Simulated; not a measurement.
**Rb2Ni3S4 (Fmmm): V_Rb, q = −1**

Aim: the structure, spin and electronic states of V_Rb in Rb2Ni3S4 (Fmmm) with charge −1. The model is a cell of 36 host atoms with 1 Rb taken out.

Program: an electronic-structure code. Level of theory: plane-wave PAW DFT, PBEsol; relaxation and single points of a defect supercell at fixed charge in a uniform background. Results are calculated unless marked as measured.

**1. Starting point**

The cell holds 35 atoms: 7 Rb, 12 Ni and 16 S. Its edges and angles: a = 11.438 Å, b = 11.438 Å, c = 7.399 Å, α = 101.5°, β = 101.5°, γ = 118.9°. It derives from Rb2Ni3S4 (space group Fmmm). Nearest the centre at fractional (0.330, 0.330, 0.318): S7 at 3.36 Å, S5 at 3.36 Å, S16 at 3.42 Å, S25 at 3.42 Å, S23 at 3.42 Å, S14 at 3.42 Å, Ni3 at 3.59 Å, Ni12 at 3.59 Å. The cell carries charge −1.

Structure file:

```xyz
35
Lattice="5.8096 9.8528 0.0000 5.8096 -9.8528 0.0000 -2.9048 0.0000 -6.8047" Properties=species:S:1:pos:R:3 pbc="T T T"
Rb    0.0000    0.0000   -4.6401
Ni    0.0000    0.0000    0.0000
Ni    1.4524    2.4632    0.0000
Ni    1.4524   -2.4632    0.0000
S     2.9048   -3.2741   -1.4204
S     0.0000   -3.2741   -5.3843
S     2.9048    3.2741   -1.4204
S     0.0000    3.2741   -5.3843
Rb    2.9048   -4.9264   -4.6401
Rb    5.8096   -4.9264   -2.1646
Ni    2.9048   -4.9264    0.0000
Ni    4.3572   -2.4632    0.0000
Ni    4.3572   -7.3896    0.0000
S     5.8096   -8.2005   -1.4204
S     2.9048   -8.2005   -5.3843
S     5.8096   -1.6523   -1.4204
S     2.9048   -1.6523   -5.3843
Rb    2.9048    4.9264   -4.6401
Rb    5.8096    4.9264   -2.1646
Ni    2.9048    4.9264    0.0000
Ni    4.3572    7.3896    0.0000
Ni    4.3572    2.4632    0.0000
S     5.8096    1.6523   -1.4204
S     2.9048    1.6523   -5.3843
S     5.8096    8.2005   -1.4204
S     2.9048    8.2005   -5.3843
Rb    5.8096    0.0000   -4.6401
Rb    8.7144    0.0000   -2.1646
Ni    5.8096    0.0000    0.0000
Ni    7.2620    2.4632    0.0000
Ni    7.2620   -2.4632    0.0000
S     8.7144   -3.2741   -1.4204
S     5.8096   -3.2741   -5.3843
S     8.7144    3.2741   -1.4204
S     5.8096    3.2741   -5.3843
```

The host's dielectric constants go in as inputs: (8.51, 8.48, 4.74) for the electrons alone, (11.03, 10.99, 8.53) with the ions, computed on the host (DFPT, PBEsol).

The cell's shortest repeat is 7.4 Å.

**2. Relaxation, PBEsol**

Random displacements of about 0.05 Å break the site symmetry at the start, so that the relaxation can reach a distorted minimum if there is one. Forces are taken at the zone centre alone. The cell holds 1 electron more than the neutral one, with a uniform background that keeps it neutral on the whole.

qm1.relax/input.yaml

```yaml
crystal:
  lattice:
    - [2.90478861, 4.92638662, 0.0]
    - [2.90478861, -4.92638662, 0.0]
    - [-2.90478861, 0.0, -6.80468821]
  atoms:
    - { symbol: Rb, position: [0.34094938, 0.34094938, 0.68189876] }
    - { symbol: Rb, position: [0.65905062, 0.65905062, 0.31810124] }
    - { symbol: Ni, position: [0.0, 0.0, 0.0] }
    - { symbol: Ni, position: [0.5, 0.0, 0.0] }
    - { symbol: Ni, position: [0.0, 0.5, 0.0] }
    - { symbol: S, position: [0.27206653, 0.93666548, 0.20873202] }
    - { symbol: S, position: [0.06333452, 0.72793347, 0.79126798] }
    - { symbol: S, position: [0.93666548, 0.27206653, 0.20873202] }
    - { symbol: S, position: [0.72793347, 0.06333452, 0.79126798] }
  supercell: [2, 2, 1]
  defects: [{ vacancy: 1 }]
total_charge: -1
basis:
  ecutwfc: 420
  xc_grid: 2
hamiltonian:
  xc: pbesol
kpoints:
  mp_grid: { grid: [1, 1, 1] }
scf:
  occupations: { method: fixed }
  max_iter: 100
output:
  forces: true
  charged_corrections: { epsilon: [8.51, 8.48, 4.74], static_epsilon: [11.03, 10.99, 8.53] }
relax:
  f_tol: 0.01
  max_steps: 80
  random_displacement: { amplitude: 0.05, seed: 1150 }
checkpoint:
  write: "../qm1.relax.run"
  compress: false
  write_wavefunctions: true
  write_every: 100000
```

Started as:

```sh
dft run input.yaml --threads 4 --pin off --max-ram 6594MiB --backend cpu --events-out ev --progress --plain --runs-dir out
```

Numbers of over 12 decimals in the logs are rounded to 6 here.

Output:

```text
[... repeated set-up lines and file paths are left out, and long positions are rounded to six places ...]
Engine: dft, aarch64-unknown-linux-gnu
Pseudopotentials: kind: paw
Pseudopotential: Rb, paw, valence charge 9, recommended cutoff 420 eV (normal), Rb.paw
Pseudopotential: Ni, paw, valence charge 18, recommended cutoff 420 eV (normal), Ni.paw
Pseudopotential: S, paw, valence charge 6, recommended cutoff 420 eV (normal), S.paw
Functional definition: PBEsol
  exchange = pbesol_x
  correlation = pbesol_c
Crystal: 35 atoms, lattice volume = 779.007 Å³
Basis set: ecut = 420 eV, 15247 PW (Γ), exchange–correlation on 160×160×100 points (8 copies of the dense FFT grid, shifted against one another)
Bands: 226, of which v1, the nominal top of the filled ones, is band 188 counted from 1 (187 counted from 0)
Symmetry: 1 space group operations
k-points: 1
Non-local potential: Rb, projectors of the file, l = 0: 3, l = 1: 2, l = 2: 2
Non-local potential: Ni, projectors of the file, l = 0: 3, l = 1: 2, l = 2: 3, l = 3: 1
Non-local potential: S, projectors of the file, l = 0: 2, l = 1: 2, l = 2: 2
PAW form: soft (Blöchl's): semilocal exchange-correlation on the pseudo side does not see the compensation charge
PAW frozen core: Rb, regenerated for the run's functional, and the local potential with it (the file was generated under x = pbe(κ = 0.804, μ = 0.219515), c = pbe(β = 0.066725))
PAW frozen core: Ni, regenerated for the run's functional, and the local potential with it (the file was generated under x = pbe(κ = 0.804, μ = 0.219515), c = pbe(β = 0.066725))
PAW frozen core: S, regenerated for the run's functional, and the local potential with it (the file was generated under x = pbe(κ = 0.804, μ = 0.219515), c = pbe(β = 0.066725))
PAW one-centre angular grid: Rb, 110 points (default); XC on 64 Gauss nodes
PAW one-centre angular grid: Ni, 590 points (default); XC on 64 Gauss nodes
PAW one-centre angular grid: S, 110 points (default); XC on 64 Gauss nodes
Initial density: superposition of atomic densities (neutral atoms scaled as one to the charged cell's electrons: chi_scale 0, normalization atom), corrected by the library's trained network
Initial wavefunctions: pseudopotential atomic-orbital guess
Functional: x = pbesol(κ = 0.804, μ = 0.123457), c = pbesol(β = 0.046)
SCF iter   1: F=—  HF=-106356.833556 eV  |F-HF|=—  |Δ(HF+E_count)|=         —  Δρ=5.91e-2  dr2=2.20e1  ethr=1.77e-3  ⟨swp⟩=5.0  Hψ=701  notcnv=0  defer=33
preconditioner: auto → Resta (q_TF=auto, 2.416 Å⁻¹)  ε∞=7.5  [insulator: Δε(μ)=0.836 eV  Ē_g=8.536 eV  n_scr=188 (ndim 8)  ℏωp=21.7 eV  f_vac=0.128  ε∞_Penn≈7.5]
SCF iter   2: F=—  HF=-106360.725790 eV  |F-HF|=—  |Δ(HF+E_count)|=    3.89e0  Δρ=9.42e-2  dr2=4.75e1  ethr=1.77e-3  ⟨swp⟩=4.0  Hψ=516  notcnv=0  defer=32  recentre
SCF iter   3: F=—  HF=-106354.439703 eV  |F-HF|=—  |Δ(HF+E_count)|=    6.29e0  Δρ=3.53e-3  dr2=1.29e-1  ethr=1.77e-3  ⟨swp⟩=3.0  Hψ=441  notcnv=0  defer=35
SCF iter   4: F=—  HF=-106354.422130 eV  |F-HF|=—  |Δ(HF+E_count)|=   1.76e-2  Δρ=2.93e-3  dr2=5.45e-2  ethr=3.42e-5  ⟨swp⟩=2.0  Hψ=349  notcnv=0  defer=35
SCF iter   5: F=—  HF=-106354.444845 eV  |F-HF|=—  |Δ(HF+E_count)|=   2.27e-2  Δρ=6.18e-3  dr2=2.24e-1  ethr=1.45e-5  ⟨swp⟩=3.0  Hψ=391  notcnv=0  defer=36  recentre
SCF iter   6: F=—  HF=-106354.425557 eV  |F-HF|=—  |Δ(HF+E_count)|=   1.93e-2  Δρ=1.09e-3  dr2=6.82e-3  ethr=1.45e-5  ⟨swp⟩=2.0  Hψ=378  notcnv=0  defer=36
SCF iter   7: F=—  HF=-106354.426081 eV  |F-HF|=—  |Δ(HF+E_count)|=   5.24e-4  Δρ=1.44e-3  dr2=1.29e-2  ethr=1.81e-6  ⟨swp⟩=2.0  Hψ=426  notcnv=0  defer=36
SCF iter   8: F=—  HF=-106354.424916 eV  |F-HF|=—  |Δ(HF+E_count)|=   1.16e-3  Δρ=2.58e-4  dr2=9.42e-4  ethr=1.81e-6  ⟨swp⟩=2.0  Hψ=282  notcnv=0  defer=36
SCF iter   9: F=—  HF=-106354.426433 eV  |F-HF|=—  |Δ(HF+E_count)|=   1.52e-3  Δρ=3.64e-4  dr2=9.16e-4  ethr=2.51e-7  ⟨swp⟩=2.0  Hψ=296  notcnv=0  defer=36
SCF iter  10: F=—  HF=-106354.426427 eV  |F-HF|=—  |Δ(HF+E_count)|=   5.35e-6  Δρ=2.44e-4  dr2=3.95e-4  ethr=2.44e-7  ⟨swp⟩=2.0  Hψ=279  notcnv=0  defer=36
SCF iter  11: F=—  HF=-106354.426427 eV  |F-HF|=—  |Δ(HF+E_count)|=   5.14e-7  Δρ=9.88e-5  dr2=7.71e-5  ethr=1.05e-7  ⟨swp⟩=2.0  Hψ=260  notcnv=0  defer=36
SCF iter  12: F=—  HF=-106354.426437 eV  |F-HF|=—  |Δ(HF+E_count)|=   9.79e-6  Δρ=3.92e-5  dr2=1.81e-5  ethr=2.05e-8  ⟨swp⟩=2.0  Hψ=257  notcnv=0  defer=36
SCF iter  13: F=—  HF=-106354.426459 eV  |F-HF|=—  |Δ(HF+E_count)|=   2.25e-5  Δρ=9.63e-5  dr2=6.03e-5  ethr=4.81e-9  ⟨swp⟩=2.0  Hψ=385  notcnv=0  defer=36  recentre
SCF iter  14: F=—  HF=-106354.426460 eV  |F-HF|=—  |Δ(HF+E_count)|=   1.03e-6  Δρ=2.62e-5  dr2=6.79e-6  ethr=4.81e-9  ⟨swp⟩=2.0  Hψ=376  notcnv=0  defer=36
SCF iter  15: F=—  HF=-106354.426467 eV  |F-HF|=—  |Δ(HF+E_count)|=   7.12e-6  Δρ=2.90e-5  dr2=5.48e-6  ethr=6.65e-10  ⟨swp⟩=4.0  Hψ=788  notcnv=0
SCF iter  16: F=-106354.426468 eV  HF=-106354.426468 eV  |F-HF|=7.59e-7  |Δ(HF+E_count)|=   2.29e-7  Δρ=1.10e-5  dr2=1.05e-6  ethr=6.65e-10  ⟨swp⟩=3.0  Hψ=699  notcnv=0
SCF 1 converged in 16 iterations: F = -106354.426468 eV  dr2 = 1.05e-6
  greatest PAW one-centre occupation: 1.001 electrons in one spin orbital (limit 2), on the Ni atom at site 2 (counted from 0), in its partial waves of l = 1
relax step   1: F+E_penalty+E_count = -106354.42646839 eV  Δ(F+E_penalty+E_count) = +0.000e0 eV  max|allowed force component| = 8.209e-1 eV/Å  Δτ_max = 0.0000 Å  (16 SCF iters, dr2 threshold 2.50e-6 eV, accepted)
[... the SCF cycles and remarks between the steps are left out from here to the last step ...]
relax step   2: F+E_penalty+E_count = -106354.71600403 eV  Δ(F+E_penalty+E_count) = -2.895e-1 eV  max|allowed force component| = 5.127e-1 eV/Å  Δτ_max = 0.1162 Å  (10 SCF iters, dr2 threshold 4.21e-5 eV, accepted)
relax step   3: F+E_penalty+E_count = -106354.87242719 eV  Δ(F+E_penalty+E_count) = -1.564e-1 eV  max|allowed force component| = 4.040e-2 eV/Å  Δτ_max = 0.1883 Å  (11 SCF iters, dr2 threshold 1.64e-5 eV, accepted)
relax step   4: F+E_penalty+E_count = -106354.87419816 eV  Δ(F+E_penalty+E_count) = -1.771e-3 eV  max|allowed force component| = 1.817e-2 eV/Å  Δτ_max = 0.0193 Å  (13 SCF iters, dr2 threshold 1.02e-7 eV, accepted)
SCF iter   1: F=—  HF=-106354.873512 eV  |F-HF|=—  |Δ(HF+E_count)|=         —  Δρ=4.89e-4  dr2=7.06e-4  ethr=1.84e-6  ⟨swp⟩=4.0  Hψ=470  notcnv=0  defer=36
SCF iter   2: F=—  HF=-106354.873324 eV  |F-HF|=—  |Δ(HF+E_count)|=   1.88e-4  Δρ=2.92e-4  dr2=2.98e-4  ethr=1.88e-7  ⟨swp⟩=2.0  Hψ=353  notcnv=0  defer=36
SCF iter   3: F=—  HF=-106354.873380 eV  |F-HF|=—  |Δ(HF+E_count)|=   5.60e-5  Δρ=4.03e-4  dr2=9.61e-4  ethr=7.92e-8  ⟨swp⟩=2.0  Hψ=380  notcnv=0  defer=36  recentre
SCF iter   4: F=—  HF=-106354.873285 eV  |F-HF|=—  |Δ(HF+E_count)|=   9.45e-5  Δρ=5.98e-5  dr2=2.27e-5  ethr=7.92e-8  ⟨swp⟩=2.0  Hψ=363  notcnv=0  defer=35
SCF iter   5: F=—  HF=-106354.874394 eV  |F-HF|=—  |Δ(HF+E_count)|=   1.11e-3  Δρ=4.45e-5  dr2=1.36e-5  ethr=6.03e-9  ⟨swp⟩=2.0  Hψ=359  notcnv=0  defer=33
SCF iter   6: F=—  HF=-106354.874393 eV  |F-HF|=—  |Δ(HF+E_count)|=   1.26e-6  Δρ=1.99e-5  dr2=3.18e-6  ethr=3.61e-9  ⟨swp⟩=2.0  Hψ=274  notcnv=0  defer=33
SCF iter   7: F=—  HF=-106354.874392 eV  |F-HF|=—  |Δ(HF+E_count)|=   2.44e-7  Δρ=1.67e-5  dr2=1.93e-6  ethr=8.45e-10  ⟨swp⟩=2.0  Hψ=297  notcnv=0  defer=33
SCF iter   8: F=—  HF=-106354.874392 eV  |F-HF|=—  |Δ(HF+E_count)|=   1.51e-7  Δρ=5.00e-6  dr2=2.17e-7  ethr=5.13e-10  ⟨swp⟩=2.0  Hψ=274  notcnv=0  defer=33
SCF iter   9: F=—  HF=-106354.874392 eV  |F-HF|=—  |Δ(HF+E_count)|=   9.73e-8  Δρ=9.60e-6  dr2=5.61e-7  ethr=2.66e-11  ⟨swp⟩=4.0  Hψ=792  notcnv=0  recentre
SCF iter  10: F=-106354.874392 eV  HF=-106354.874392 eV  |F-HF|=6.17e-9  |Δ(HF+E_count)|=   3.79e-8  Δρ=2.00e-6  dr2=2.98e-8  ethr=2.66e-11  ⟨swp⟩=3.0  Hψ=699  notcnv=0
SCF 5 converged in 10 iterations: F = -106354.874392 eV  dr2 = 2.98e-8
relax step   5: F+E_penalty+E_count = -106354.87439237 eV  Δ(F+E_penalty+E_count) = -1.942e-4 eV  max|allowed force component| = 2.223e-3 eV/Å  Δτ_max = 0.0067 Å  (10 SCF iters, accepted)
NSCF: frozen V_eff on 1 k-points
the band table was solved once a step of the walk had ended and its energy, with any forces and stress, was formed, with the checks that follow a solve (973 applications of the Hamiltonian). They found nothing against the state; [...]
SCF converged after 10 iterations
Free energy (F): -106354.874392 eV
Harris-Foulkes:  -106354.874392 eV  (|F-HF|=6.17e-9)
Internal energy: -106354.874392 eV  (E = F + TS)
E sigma→0 (E₀):  -106354.874392 eV
Fermi energy:    6.982169 eV
--- Per-component energies (eV) ---
  E_band       = -6112.298624
  E_kinetic    = 6506.077823
  E_local      = -85020.767760  (includes V_loc(G=0)·N_el)
  E_nonlocal   = 9352.135564
  E_hartree    = 36709.967194
  E_xc         = -3473.531072
  E_vxc        = -3686.262007  (∫ρ·V_xc dr)
  E_paw        = -46501.823788  (= ΣΔE_a)
  E_vpaw       = -6683.436991  (= ΣTr[D̂ρ^β])
  E_aug_tail   = 0.005601  (compensation charges beyond the density's cutoff)
  E_ewald      = -23931.162305
  E_core_change = 4.224350  (= ΣΔE_core)
  E_smearing   = -0.000000  (= −TS)
  E_closure    = -0.000000  (closes the sum)
  E_deformation_potential = -13.698046  (in the stress; not in F)
  Σ components = -106354.874392   (vs F -106354.874392, Δ=0.00e0)
--- Forces (eV/Å), atoms counted from 1 ---
  atom   1  Rb    -0.00036877     0.00006602     0.00031284
  atom   2  Ni     0.00028460     0.00001613     0.00129787
  atom   3  Ni    -0.00018769     0.00001612     0.00065387
  atom   4  Ni    -0.00032958    -0.00000081     0.00006266
  atom   5  S     -0.00019432    -0.00020404    -0.00052141
  atom   6  S      0.00049907    -0.00015353     0.00000423
  atom   7  S      0.00035893    -0.00017576     0.00043791
  atom   8  S      0.00016790    -0.00028699    -0.00019673
  atom   9  Rb    -0.00016575    -0.00091163     0.00004464
  atom  10  Rb    -0.00012135    -0.00036607     0.00010607
  atom  11  Ni     0.00013143    -0.00019009    -0.00072185
  atom  12  Ni     0.00021163     0.00016864     0.00095392
  atom  13  Ni    -0.00050209     0.00074371     0.00098358
  atom  14  S     -0.00079878    -0.00044277    -0.00222303
  atom  15  S     -0.00005907     0.00039199     0.00031553
  atom  16  S     -0.00027441     0.00052453    -0.00009829
  atom  17  S      0.00040529     0.00007310    -0.00008037
  atom  18  Rb     0.00048366     0.00037003    -0.00038899
  atom  19  Rb     0.00032792    -0.00039084     0.00003902
  atom  20  Ni     0.00010547     0.00000847    -0.00091425
  atom  21  Ni    -0.00045774    -0.00055858     0.00009870
  atom  22  Ni     0.00004853    -0.00020082    -0.00021052
  atom  23  S     -0.00049465    -0.00056146     0.00035682
  atom  24  S      0.00035084     0.00031758     0.00001953
  atom  25  S     -0.00043165    -0.00019667    -0.00133943
  atom  26  S     -0.00017544     0.00041866     0.00096834
  atom  27  Rb    -0.00086944     0.00051058     0.00004237
  atom  28  Rb     0.00070402     0.00058802    -0.00026903
  atom  29  Ni    -0.00071748     0.00024926    -0.00174029
  atom  30  Ni     0.00030924     0.00018916     0.00053862
  atom  31  Ni     0.00084605    -0.00060488     0.00057620
  atom  32  S      0.00053877     0.00097094     0.00090989
  atom  33  S      0.00000467     0.00055628    -0.00048216
  atom  34  S      0.00030344    -0.00013280     0.00016486
  atom  35  S      0.00003524    -0.00079834     0.00028545
  max |Σ_I F_I| component: 3.15e-5 eV/Å
--- Charged-cell corrections in eV (Makov–Payne, q = -1.000 e, ε = [11.030, 10.990, 8.530]) ---
  F (periodic)     = -106354.874392  (uncorrected; the corrections below are reported, never added to it)
  E_corr1          = +0.217922  (monopole, q²α_M/2ε̄L, of the cell on which ε is isotropic)
  F Makov-Payne    = -106354.656470  (F + E_corr1; no measured alignment; for a localised charge, not one spread in a band: unchecked)
  no potential alignment in this run, which stands beside a crystal: run the host's input off dft write-host-input, and read the two finished runs by dft place-levels (neither reads a slab, a wire or a sheet, whose cell leaves a vacuum)
--- Band table (eV) ---
  k-point 0: bands = ["-95.5854", "-95.5852", "-95.5779", "-95.5777", [... 218 left out ...] "12.5733", "12.6626", "12.6993", "12.8050"]
--- Relaxed structure (5 steps of the walk, 5 accepted, 0 SCFs on fresh bases) ---
  F+E_penalty+E_count = -106354.87439237 eV   max|allowed force component| = 2.223e-3 eV/Å
  atoms:
    - { symbol: Rb, position: [0.182806, 0.182911, 0.669049] }
    - { symbol: Ni, position: [-0.001491, -0.001378, -0.001315] }
    - { symbol: Ni, position: [0.249516, 0.000733, 0.001112] }
    - { symbol: Ni, position: [0.000619, 0.249618, 0.001154] }
    - { symbol: S, position: [0.135789, 0.467306, 0.212348] }
    - { symbol: S, position: [0.033783, 0.364827, 0.793491] }
    - { symbol: S, position: [0.467197, 0.135894, 0.212320] }
    - { symbol: S, position: [0.364738, 0.033895, 0.793450] }
    - { symbol: Rb, position: [0.172137, 0.670991, 0.685725] }
    - { symbol: Rb, position: [0.329836, 0.830927, 0.319865] }
    - { symbol: Ni, position: [0.001463, 0.500244, 0.002692] }
    - { symbol: Ni, position: [0.251840, 0.502039, 0.006920] }
    - { symbol: Ni, position: [-0.000270, 0.749507, -0.000492] }
    - { symbol: S, position: [0.134325, 0.967481, 0.207071] }
    - { symbol: S, position: [0.030685, 0.863641, 0.789449] }
    - { symbol: S, position: [0.470407, 0.639432, 0.213824] }
    - { symbol: S, position: [0.366291, 0.534589, 0.799373] }
    - { symbol: Rb, position: [0.670860, 0.172200, 0.685688] }
    - { symbol: Rb, position: [0.830826, 0.329910, 0.319867] }
    - { symbol: Ni, position: [0.500128, 0.001559, 0.002667] }
    - { symbol: Ni, position: [0.749377, -0.000174, -0.000475] }
    - { symbol: Ni, position: [0.501943, 0.251950, 0.006884] }
    - { symbol: S, position: [0.639342, 0.470518, 0.213814] }
    - { symbol: S, position: [0.534498, 0.366420, 0.799361] }
    - { symbol: S, position: [0.967358, 0.134407, 0.207109] }
    - { symbol: S, position: [0.863511, 0.030804, 0.789486] }
    - { symbol: Rb, position: [0.645082, 0.645221, 0.654782] }
    - { symbol: Rb, position: [0.831601, 0.831744, 0.320582] }
    - { symbol: Ni, position: [0.503515, 0.503621, 0.007883] }
    - { symbol: Ni, position: [0.753102, 0.501667, 0.004878] }
    - { symbol: Ni, position: [0.501545, 0.753190, 0.004886] }
    - { symbol: S, position: [0.637942, 0.972525, 0.212551] }
    - { symbol: S, position: [0.529913, 0.864247, 0.790471] }
    - { symbol: S, position: [0.972430, 0.638087, 0.212537] }
    - { symbol: S, position: [0.864167, 0.530031, 0.790479] }
```

Run time: 29 s. Hardware: 4 threads of Arm Neoverse V2, shared host; peak memory 0.92 GiB; 1.8 min of CPU time.

The steps of the relaxation:

| step | energy less that of the first step (eV) | largest force component (eV/Å) |
| --- | --- | --- |
| 1 | 0.0000 | 0.8209 |
| 2 | -0.2895 | 0.5127 |
| 3 | -0.4460 | 0.0404 |
| 4 | -0.4477 | 0.0182 |
| 5 | -0.4479 | 0.0022 |

The atoms that moved most (Å, from the sites as typed, ahead of the random displacement, the mean shift of all atoms taken out):

| atom | dx | dy | dz | length |
| --- | --- | --- | --- | --- |
| Rb27 | -0.218 | 0.000 | 0.194 | 0.291 |
| Rb1 | 0.179 | 0.000 | 0.097 | 0.204 |
| Ni29 | 0.016 | 0.000 | -0.044 | 0.047 |
| S17 | 0.005 | -0.005 | -0.046 | 0.046 |
| S24 | 0.005 | 0.005 | -0.046 | 0.046 |
| Ni12 | 0.000 | -0.001 | -0.038 | 0.038 |
| Ni22 | 0.001 | 0.001 | -0.038 | 0.038 |
| S34 | 0.023 | 0.021 | -0.017 | 0.035 |

Final coordinates:

```xyz
35
Lattice="5.8096 9.8528 0.0000 5.8096 -9.8528 0.0000 -2.9048 0.0000 -6.8047" Properties=species:S:1:pos:R:3 pbc="T T T"
Rb    0.1812   -0.0010   -4.5527
Ni   -0.0128   -0.0011    0.0089
Ni    1.4506    2.4512   -0.0076
Ni    1.4504   -2.4533   -0.0079
S     2.8869   -3.2664   -1.4450
S     0.0108   -3.2617   -5.3995
S     2.8870    3.2643   -1.4448
S     0.0111    3.2597   -5.3992
Rb    2.9063   -4.9151   -4.6661
Rb    5.8144   -4.9371   -2.1766
Ni    2.9069   -4.9144   -0.0183
Ni    4.3596   -2.4651   -0.0471
Ni    4.3542   -7.3874    0.0033
S     5.7995   -8.2089   -1.4091
S     2.9025   -8.2069   -5.3720
S     5.8266   -1.6654   -1.4550
S     2.9117   -1.6582   -5.4395
Rb    2.9060    4.9132   -4.6659
Rb    5.8142    4.9354   -2.1766
Ni    2.9068    4.9123   -0.0181
Ni    4.3539    7.3852    0.0032
Ni    4.3598    2.4631   -0.0468
S     5.8267    1.6634   -1.4549
S     2.9120    1.6560   -5.4394
S     5.7992    8.2069   -1.4093
S     2.9023    8.2045   -5.3722
Rb    5.5941   -0.0014   -4.4556
Rb    8.7321   -0.0014   -2.1815
Ni    5.8281   -0.0010   -0.0536
Ni    7.2755    2.4773   -0.0332
Ni    7.2753   -2.4794   -0.0332
S     8.7387   -3.2966   -1.4463
S     5.8033   -3.2941   -5.3789
S     8.7391    3.2942   -1.4462
S     5.8035    3.2922   -5.3790
```

The largest force component ends at 0.0022 eV/Å, within the tolerance of 0.01 eV/Å. The energy fell by 0.45 eV, counted from the randomly displaced start.

The atoms nearest to the centre after the run:

| atom | distance (Å) |
| --- | --- |
| S7 | 3.343 |
| S5 | 3.345 |
| S14 | 3.431 |
| S25 | 3.432 |
| S23 | 3.436 |
| S16 | 3.437 |
| Rb27 | 3.533 |
| Ni22 | 3.559 |
| Ni12 | 3.561 |
| Ni3 | 3.574 |
| Ni4 | 3.576 |
| Ni29 | 3.606 |

[end of part 1 of 2]

[Logs are printed without paths, hosts, clocks, repeated set-up lines and the standing remarks that a program may print on its own settings, such as how far it seeks lower states.]

[Hosts, paths, dates, database ids (printed as entryN), source tags and the programs' standing remarks are cut or masked in the printed files.]

[A defect's name tells the site on which it was built; relaxed atoms can leave that site.]

[For some hosts the program warned that the k-mesh of the response run may be too coarse for force constants and the static dielectric constant; such warnings are not shown here.]
